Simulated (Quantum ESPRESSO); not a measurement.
## E(M) of TiAu

Aim: the energy of TiAu as a function of the total spin moment of its primitive cell.

Main program and level: Quantum ESPRESSO 7.5; PBE; plane waves with GBRV 1.5 PBE potentials, no spin-orbit coupling.

Report form: the programs' logs are mostly left out.

## (1) The structure

It takes space group Pm-3m (No. 221, cubic). The conventional cell has a = 3.254 Å, b = 3.254 Å, c = 3.254 Å, α = 90.00°, β = 90.00°, γ = 90.00°. Nearest to Ti lie 8 Au at 2.82 Å. Au has 8 Ti at 2.82 Å nearest. Farther neighbours are not listed.

The cell comes from the Crystallography Open Database.

## (2) The free run

pw.in reads:

```
&CONTROL
  calculation = 'scf'
  prefix = 'pwscf'
  outdir = './tmp'
  pseudo_dir = './pseudo'
  disk_io = 'nowf'
/
&SYSTEM
  ibrav = 0
  celldm(1) = 8
  nat = 2
  ntyp = 2
  ecutwfc = 40
  ecutrho = 280
  nbnd = 19
  occupations = 'smearing'
  smearing = 'fd'
  degauss = 0.00734986
  nspin = 2
  starting_magnetization(1) = 0.0833
  starting_magnetization(2) = 0
/
&ELECTRONS
  conv_thr = 4d-09
  electron_maxstep = 150
  mixing_beta = 0.3
/
ATOMIC_SPECIES
Ti     47.8670 ti_pbe_v1.4.uspp.F.UPF
Au    196.9666 au_pbe_v1.uspp.F.UPF
CELL_PARAMETERS alat
   0.7686461011915    0.0000000000000    0.0000000000000
   0.0000000000000    0.7686461011915    0.0000000000000
   0.0000000000000    0.0000000000000    0.7686461011915
ATOMIC_POSITIONS crystal
Ti      0.5000000000    0.5000000000    0.5000000000
Au      0.0000000000    0.0000000000    0.0000000000
K_POINTS automatic
8 8 8 0 0 0
```

Command:

```
$ OMP_NUM_THREADS=1 mpirun -n 2 pw.x -nk 2 -in pw.in > pw.out
```

It took 14 s on 2 MPI ranks of Intel Xeon Platinum 8488C (Sapphire Rapids), shared host; peak memory 0.31 GiB.

Spin moment in the atom's sphere by atom:

```csv
atom,spin moment in the atom's sphere (μB)
Ti1,0.658
Au2,0.067
```

This step gave:

| Property | Result |
| --- | --- |
| smearing term TS | 0.08212 eV |
| magnetization | 0.899 μB |
| absolute magnetization | 0.902 μB |
| final state | ferromagnetic |

## (3) Moment fixed at 0 μB

The two spin channels are filled to separate Fermi energies, so that the total moment meets the target. Half of the up one less the down one is the slope dE/dM.

pw.in, as its differences from that of step 2:

```diff
@@ -19,4 +19,5 @@
   nspin = 2
-  starting_magnetization(1) = 0.0833
+  starting_magnetization(1) = 0.0042
   starting_magnetization(2) = 0
+  tot_magnetization = 0
 /
```

Wall time 12 s (2 MPI ranks); peak memory 0.24 GiB; 23 s of CPU time.

This step gave:

```yaml
magnetization: 0 μB
absolute_magnetization: 0 μB
half_the_difference_of_the_two_fermi_energies: 0 meV
largest_moment: 0 μB
```

## (4) Moment fixed at 0.25 μB

pw.in, as its differences from that of step 3:

```diff
@@ -19,5 +19,5 @@
   nspin = 2
-  starting_magnetization(1) = 0.0042
+  starting_magnetization(1) = 0.0208
   starting_magnetization(2) = 0
-  tot_magnetization = 0
+  tot_magnetization = 0.25
 /
```

Run time: 12 s. Hardware: 2 MPI ranks; peak memory 0.22 GiB.

Spin moment in the atom's sphere by atom:

```
atom  spin moment in the atom's sphere (μB)
 Ti1                                  0.185
 Au2                                  0.019
```

Numbers from this step:

```
magnetization                                 : 0.25 μB
absolute magnetization                        : 0.252 μB
half the difference of the two Fermi energies : -18.3 meV
```

## (5) Moment fixed at 0.5 μB

pw.in, as its differences from that of step 4:

```diff
@@ -19,5 +19,5 @@
   nspin = 2
-  starting_magnetization(1) = 0.0208
+  starting_magnetization(1) = 0.0417
   starting_magnetization(2) = 0
-  tot_magnetization = 0.25
+  tot_magnetization = 0.5
 /
```

Run time: 13 s. Hardware: 2 MPI ranks; peak memory 0.22 GiB; 26 s of CPU time.

This step gave:

```
magnetization                                 : 0.5 μB
absolute magnetization                        : 0.503 μB
half the difference of the two Fermi energies : -27.8 meV
largest moment                                : 0.3696 μB
```

## (6) The curve

The runs not shown differ in the target, the start and the number of states alone. The point at 0.90 μB is the free run, entered with slope zero.

Table of energy over the lowest by total spin moment:

| total spin moment (μB a cell) | energy over the lowest (meV a cell) |
| --- | --- |
| 0.000 | 16.4 |
| 0.250 | 14.0 |
| 0.500 | 7.98 |
| 0.749 | 1.62 |
| 0.899 | 0 |
| 0.999 | 1.04 |
| 1.249 | 17.4 |
| 1.499 | 55.6 |

dE/dM against total spin moment:

```
total spin moment (μB a cell)  dE/dM (meV/μB)
                        0.000         -0.0177
                        0.250           -18.3
                        0.500           -27.8
                        0.749           -19.3
                        0.899               0
                        0.999            22.2
                        1.249             113
                        1.499             188
```

Table of largest site moment by total spin moment:

| total spin moment (μB a cell) | largest site moment (μB) |
| --- | --- |
| 0.000 | 1.0e-5 |
| 0.250 | 0.185 |
| 0.500 | 0.370 |
| 0.749 | 0.551 |
| 0.899 | 0.658 |
| 0.999 | 0.727 |
| 1.249 | 0.890 |
| 1.499 | 1.04 |

## (7) Summary of results

```
moment of the free run                              : 0.90 μB a cell
energy at zero total moment                         : 16.4 meV a cell over the lowest
ΔE/ΔM² from the lowest point to 1.25 and to 0.50 μB : 142 and 50 meV/μB²
```

At zero total moment the site moments vanish, so the 16 meV a cell is the energy of forming them. The points show one minimum alone. The cell holds one seeded atom, so opposed orders, which may lie lower, cannot form in it. Energies are free energies at an electronic temperature of 1160 K, which lowers moments and differences where the moments are itinerant.

[Logs and program files are shortened in this print: banners, set-up blocks, solver, clock and traceback lines can be left out without a mark of their own.]

[Logs are printed without paths, hosts, clocks, repeated set-up lines and the standing remarks that a program may print on its own settings, such as how far it seeks lower states.]

[Hosts, paths, dates, database ids (printed as entryN), source tags and the programs' standing remarks are cut or masked in the printed files.]

[Where a cell is said to come from a database of computed structures, the database is the Materials Project.]
